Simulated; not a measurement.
# WC (Qusongite, P-6m2): in-plane stress against strain, fitted and tested on a withheld row

System: WC (Qusongite, P-6m2), 1 C and 1 W in the cell. From the study “WC (Qusongite, P-6m2) under biaxial strain in the (0001) plane, that of a and b”.

Method: DFT PBEsol, scalar-relativistic, plane waves, PAW; PAW set soft_1. Settings shared by all rows: cutoff 420 eV. Spin-orbit coupling is left out, which can matter for the heavy elements here. The PAW files were made for PBE; the program adapts parts of them to the functional of the run, but their partial waves stay those of PBE, an approximation that was not tested in this session. Only the zone centre was solved, so an instability at another wavevector cannot show here.

Stress is positive in compression; energies are extrapolated to zero smearing, and E0 is that at rest; the edges not held and the atoms are relaxed in each cell; all runs use 18×18×16 k points and Methfessel-Paxton smearing of 0.2 eV.

The table, with one value held back:

```tsv
strain (%)	in-plane stress (GPa)
-4	?
-3	31.18
-2	19.89
-1	9.51
0	0.00
1	-8.65
2	-16.52
3	-23.77
4	-30.42
```

Q: Choose a law, fit it, and give the withheld in-plane stress (strain = -4 %).

**Law.** Hooke's law makes the stress proportional to the strain at first, and higher-order elasticity bends the line, so a cubic is fitted; stress is positive in compression. In symbols, σ = c0 + c1 x + c2 x² + c3 x³, x in %, with in-plane stress in GPa.

**Fit.** Least squares on 8 rows gives c0 = 0.025065, c1 = -9.0542, c2 = 0.40915 and c3 = -0.01197.

```tsv
strain (%)	computed	fit	computed − fit
-3	31.18	31.193	-0.013
-2	19.89	19.866	0.024
-1	9.51	9.500	0.010
0	0.00	0.025	-0.025
1	-8.65	-8.632	-0.018
2	-16.52	-16.542	0.022
3	-23.77	-23.778	0.008
4	-30.42	-30.411	-0.009
```

The slope at zero strain gives a biaxial modulus of −100 c1 = 905 GPa in the (0001) plane, that of a and b.

**Prediction.** At strain = -4 % the law predicts 43.554 GPa. The computed value is 43.35 GPa, 0.204 below the prediction (0.5 % of it). The row lies beyond the fitted rows, so this is an extrapolation. The miss is 12 times the rms residual of the fit, 0.018.

Measured cost of this study's runs, whether or not they are used above (PBEsol, WC, 2 atoms, cutoff 420 eV), all on 4 threads of Intel Xeon at 2.50GHz (Skylake/Cascade Lake), shared host:

| run | k-mesh | runs | wall time |
| --- | --- | --- | --- |
| cell relaxation | 18×18×14 | 1 | 38 s |
| cell relaxation | 18×18×16 | 9 | 27 to 43 s each |
| DFPT phonons | 18×18×16 | 9 | 67 to 76 s each |

[Logs are printed without paths, hosts, clocks, repeated set-up lines and the standing remarks that a program may print on its own settings, such as how far it seeks lower states.]

[Hosts, paths, dates, database ids (printed as entryN), source tags and the programs' standing remarks are cut or masked in the printed files.]
